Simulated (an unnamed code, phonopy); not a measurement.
## C (Diamond): free energy at 300 K against volume, fitted and tested on a withheld row

System: C (Diamond), 2 C in the cell, space group Fd-3m. From the study “How C (Diamond, Fd-3m) expands on warming”.

Method: DFT PBE, scalar-relativistic, plane waves, PAW (unnamed code).

The table, with one value held back:

```
volume (Å³/atom)  free energy at 300 K (meV/atom)
          5.6965                             2.67
          5.7534                             1.67
          5.7824                                ?
          5.8109                             2.18
           5.869                             4.16
```

**Question.** Fit the rows given and predict the free energy at 300 K at volume = 5.7824 Å³/atom.

**Law.** Energy against volume follows the Birch–Murnaghan form, which is a polynomial in the Eulerian strain: second order (which fixes B′ at 4), a parabola in t = (V/5.7824)^(−2/3) − 1. In symbols, E = c0 + c1 t + c2 t², with free energy at 300 K in meV/atom.

**Fit.** Least squares on 4 rows gives c0 = 1.7416, c1 = -77.8059 and c2 = 16985.

| volume (Å³/atom) | t | computed | fit | computed − fit |
| --- | --- | --- | --- | --- |
| 5.6965 | 0.010028 | 2.67 | 2.669 | 0.001 |
| 5.7534 | 0.0033575 | 1.67 | 1.672 | -0.002 |
| 5.8109 | -0.0032724 | 2.18 | 2.178 | 0.002 |
| 5.869 | -0.0098613 | 4.16 | 4.161 | -0.001 |

The slope vanishes at t = 0.00229, so the minimum lies at V = 5.7824 × (1 + t)^(−3/2) = 5.763 Å³/atom. There B = V d²E/dV² = (4/9)(1 + t)² (d²E/dt²) / V = 422 GPa.

**Prediction.** At volume = 5.7824 Å³/atom, t = 0, so the law predicts 1.742 meV/atom. The computed value is 1.74 meV/atom, within one unit of its last digit of the prediction. The row lies between fitted rows, so this is an interpolation.

Measured cost of this study's runs, whether or not they are used above (unnamed code, PBE, C, 2 atoms, k-mesh 12×12×12), all on 8 threads of Arm Neoverse V2, shared host:

| run | cutoff | q-mesh | wall time |
| --- | --- | --- | --- |
| cell relaxation | 420 eV | – | 1.1 s |
| DFPT phonons and thermal expansion | 487.2 eV | 6×6×6 | 2.9 min |

[Logs are printed without paths, hosts, clocks, repeated set-up lines and the standing remarks that a program may print on its own settings, such as how far it seeks lower states.]

[Hosts, paths, dates, database ids (printed as entryN), source tags and the programs' standing remarks are cut or masked in the printed files.]

[A step with changed settings may run another functional than the one named; its input shows which.]
